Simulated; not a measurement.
# Collinear magnetic orders of NaVF3, part 2 of 2

Wanted: the moments of NaVF3 and the energy of each order that was tried.

Plane-wave spin-polarised DFT; first run at PBEsol with U = 3.2 eV on V d; each input names its own settings.

So far, largest site moment (μB): step 2 (run 1 (ferro +)) 2.25; step 3 (start 2: antiferro q=(1/2,1/2,1/2) +−) 2.24; step 4 (run 3 (antiferro q=(0,0,1/2) +−)) 2.25.

### Step 5. Order 4, typed as antiferro q=(0,1/2,1/2) +−

Level of this step: PBEsol with U = 3.2 eV on V d; plane-wave spin-polarised DFT, collinear, PAW, self-consistent single point; PAW set soft_1.

The density is converged from the given moments; the state reached depends on that start.

To compare like with like, the orbital state of the lowest run so far is carried over.

This order needs a doubled cell of 10 atoms.

This run holds the same structure in another cell (b 4.168 → 8.336 Å, c 8.336 → 5.894 Å, α 90.0 → 45.0°).

Contents of input.yaml:

```yaml
crystal:
  lattice:
    - [4.167837, 0.0, 0.0]
    - [0.0, 8.335674, 0.0]
    - [0.0, 4.167837, 4.167837]
  atoms:
    - { symbol: Na, position: [0.0, 0.0, 0.0] }
    - { symbol: Na, position: [0.0, 0.5, 0.0] }
    - { symbol: V, position: [0.5, 0.0, 0.5], spin: 2.0 }
    - { symbol: V, position: [0.5, 0.5, 0.5], spin: -2.0 }
    - { symbol: F, position: [0.0, 0.0, 0.5] }
    - { symbol: F, position: [0.0, 0.5, 0.5] }
    - { symbol: F, position: [0.5, 0.75, 0.5] }
    - { symbol: F, position: [0.5, 0.25, 0.5] }
    - { symbol: F, position: [0.5, 0.25, 0.0] }
    - { symbol: F, position: [0.5, 0.75, 0.0] }
magnetization:
  spin_polarized: true
kpoints:
  mp_grid: { grid: [8, 4, 8] }
hamiltonian:
  xc: pbesol
  hubbard:
    occupation_matrices:
      a1_more:
        matrix:
          - [0.113, 0.0, 0.0, 0.0, 0.0]
          - [0.0, 0.9964, 0.0, 0.0, 0.0]
          - [0.0, 0.0, 0.9964, 0.0, 0.0]
          - [0.0, 0.0, 0.0, 0.113, 0.0]
          - [0.0, 0.0, 0.0, 0.0, 0.9964]
      a1_less:
        matrix:
          - [0.0915, 0.0, 0.0, 0.0, 0.0]
          - [0.0, 0.038, 0.0, 0.0, 0.0]
          - [0.0, 0.0, 0.038, 0.0, 0.0]
          - [0.0, 0.0, 0.0, 0.0915, 0.0]
          - [0.0, 0.0, 0.0, 0.0, 0.038]
    sites:
      - { site: 2, l: d, u_eff: 3.2, starting_ns: [{ spin: up, occupation_matrix: a1_more }, { spin: down, occupation_matrix: a1_less }] }
      - { site: 3, l: d, u_eff: 3.2, starting_ns: [{ spin: up, occupation_matrix: a1_less }, { spin: down, occupation_matrix: a1_more }] }
  pseudopotentials: { kind: paw, paw: { folder: soft_1 }, xc_functional: pbe }
scf:
  occupations: { method: fermi_dirac, width: 0.05 }
  lower_state_search: "off"
checkpoint:
  write: ground.run
  compress: false
  write_wavefunctions: false
  write_every: 100000
```

Command:

```bash
$ dft run input.yaml --threads 4 --pin off --max-ram 8192MiB --backend cpu --events-out ev --progress --plain --runs-dir out
```

Numbers of over 12 decimals in the logs are rounded to 6 here.

What it wrote:

```text
[...]
Crystal: 10 atoms, lattice volume = 144.798 Å³
Basis set: ecut = 420 eV, 2817 PW (Γ)
Bands: 55, of which v1, the nominal top of the filled ones, is band 43 counted from 1 (42 counted from 0)
Symmetry: 16 space group operations
[...]
k-points: 45 of 256
[...]
Starting moments: Σ|m| = 4 μB on 2 of 10 sites
[...]
Free energy (F): -13530.852241 eV
[...]
Internal energy: -13530.852241 eV  (E = F + TS)
E sigma→0 (E₀):  -13530.852241 eV
Entropy (-TS):   -0.000000 eV (-0.000 meV/atom)
Fermi energy:    6.262846 eV
[...]
--- Specified on-site occupations, and those of the state reported ---
  electrons in the specified blocks: 7.0244 specified, 7.0204 found
[...]
Occupation matrices written to <dir>
[key lines of the parts left out:]
SCF converged after 12 iterations
Magnetization: 0.0000 μB (43.0000 up, 43.0000 down)
```

Wall time 7.9 s (4 threads of Arm Neoverse V2, shared host); peak memory 0.89 GiB; 30 s of CPU time.

The run ends antiferromagnetic, with moments up to 2.24 μB, 4.10 meV an atom below the first run in free energy.

### Step 6. Run 5 (ferro +)

The same order again, its shells started from the orbital state of the lowest run.

Contents of input.yaml:

```yaml
crystal:
  lattice:
    - [4.167837, 0.0, 0.0]
    - [0.0, 4.167837, 0.0]
    - [0.0, 0.0, 4.167837]
  atoms:
    - { symbol: Na, position: [0.0, 0.0, 0.0] }
    - { symbol: V, position: [0.5, 0.5, 0.5], spin: 2.0 }
    - { symbol: F, position: [0.0, 0.5, 0.5] }
    - { symbol: F, position: [0.5, 0.0, 0.5] }
    - { symbol: F, position: [0.5, 0.5, 0.0] }
magnetization:
  spin_polarized: true
kpoints:
  mp_grid: { grid: [8, 8, 8] }
hamiltonian:
  xc: pbesol
  hubbard:
    occupation_matrices:
      a1_more:
        matrix:
          - [0.113, 0.0, 0.0, 0.0, 0.0]
          - [0.0, 0.9964, 0.0, 0.0, 0.0]
          - [0.0, 0.0, 0.9964, 0.0, 0.0]
          - [0.0, 0.0, 0.0, 0.113, 0.0]
          - [0.0, 0.0, 0.0, 0.0, 0.9964]
      a1_less:
        matrix:
          - [0.0915, 0.0, 0.0, 0.0, 0.0]
          - [0.0, 0.038, 0.0, 0.0, 0.0]
          - [0.0, 0.0, 0.038, 0.0, 0.0]
          - [0.0, 0.0, 0.0, 0.0915, 0.0]
          - [0.0, 0.0, 0.0, 0.0, 0.038]
    sites:
      - { site: 1, l: d, u_eff: 3.2, starting_ns: [{ spin: up, occupation_matrix: a1_more }, { spin: down, occupation_matrix: a1_less }] }
  pseudopotentials: { kind: paw, paw: { folder: soft_1 }, xc_functional: pbe }
scf:
  occupations: { method: fermi_dirac, width: 0.05 }
  lower_state_search: "off"
checkpoint:
  write: ground.run
  compress: false
  write_wavefunctions: false
  write_every: 100000
```

What it wrote:

```text
[...]
Crystal: 5 atoms, lattice volume = 72.399 Å³
Basis set: ecut = 420 eV, 1365 PW (Γ)
Bands: 28, of which v1, the nominal top of the filled ones, is band 22 counted from 1 (21 counted from 0)
Symmetry: 48 space group operations
[...]
k-points: 35 of 512
[...]
Starting moments: Σ|m| = 2 μB on 1 of 5 sites
[...]
Free energy (F): -6765.405599 eV
[...]
Internal energy: -6765.405597 eV  (E = F + TS)
E sigma→0 (E₀):  -6765.405598 eV
Entropy (-TS):   -0.000002 eV (-0.000 meV/atom)
Fermi energy:    6.321266 eV
[...]
--- Specified on-site occupations, and those of the state reported ---
  electrons in the specified blocks: 3.5122 specified, 3.5062 found
[...]
Occupation matrices written to <dir>
[key lines of the parts left out:]
SCF converged after 12 iterations
Magnetization: 3.0000 μB (23.0000 up, 20.0000 down)
```

Wall time 2.8 s (4 threads); peak memory 0.42 GiB.

The run ends ferromagnetic, with moments up to 2.25 μB.

It ends on the same state as the earlier run of this order.

### Step 7. The states side by side

Lowest of the starts tried; no proof of the ground state. Ranking, by row:

```csv
typed order,final state,order kept,energy over the lowest (meV an atom),energy (meV a magnetic atom),largest moment (μB),net moment (μB a cell),atoms
"antiferro q=(1/2,1/2,1/2) +-",antiferromagnetic,yes,0,0,2.244,0,10
"antiferro q=(0,1/2,1/2) +-",antiferromagnetic,yes,2.068,10.34,2.245,0,10
"antiferro q=(0,0,1/2) +-",antiferromagnetic,yes,4.168,20.84,2.245,0,10
ferro +,ferromagnetic,yes,6.173,30.86,2.246,3,5
```

### Step 8. Do the couplings give these energies?

Couplings from a run on the lowest state (constrained moments), the nearest shells, then any above a tenth of the largest J:

```csv
pair,distance (Å),mean J (meV),range within the shell (meV)
V–V,4.17,-2.62,0
V–V,5.89,0.00842,0
V–V,7.22,4.7e-4,0
V–V,8.34,1.0e-5,0
V–V,9.32,1.1e-4,0
```

With E = −Σ J e·e over ordered pairs, summed pair by pair out to 10.21 Å, the orders cost (meV a magnetic atom):

| typed order | self-consistent | from the couplings |
| --- | --- | --- |
| antiferro q=(1/2,1/2,1/2) +- | 0.0 | 0.0 |
| antiferro q=(0,1/2,1/2) +- | 10.3 | 10.6 |
| antiferro q=(0,0,1/2) +- | 20.8 | 21.1 |
| ferro + | 30.9 | 31.4 |

### Step 9. Outcome

```yaml
lowest_state_found: antiferromagnetic (typed antiferro q=(1/2,1/2,1/2) +−)
largest_site_moment_in_that_state: 2.24 μB
net_moment_a_cell_in_that_state: 0 μB
next_state: antiferromagnetic, 10.3 meV a magnetic atom higher
```

In words: Of the runs that finished, the antiferromagnetic state from the start «antiferro q=(1/2,1/2,1/2) +−» lies lowest, with moments up to 2.24 μB, 10 meV a magnetic atom below the next, another antiferromagnetic state. The moments on V change by no more than 1 % between the orders, so they keep their size. The couplings rank the orders as the self-consistent runs do; the largest miss is 0.528 meV, on an order at 30.9 meV.

**Limits.** Only 4 distinct end states were reached, which is no proof of the ground state: further patterns and wavevectors are not in the ranking. The cell is a computed entry of a database, at its computed volume; whether it is the phase that this substance takes at low temperature was not checked, so the results belong to this structure alone. The program's own search for lower states was off in the run that this rests on.

[Logs and program files are shortened in this print: banners, set-up blocks, solver, clock and traceback lines can be left out without a mark of their own.]

[Logs are printed without paths, hosts, clocks, repeated set-up lines and the standing remarks that a program may print on its own settings, such as how far it seeks lower states.]

[Hosts, paths, dates, database ids (printed as entryN), source tags and the programs' standing remarks are cut or masked in the printed files.]

[Where a cell is said to come from a database of computed structures, the database is the Materials Project.]
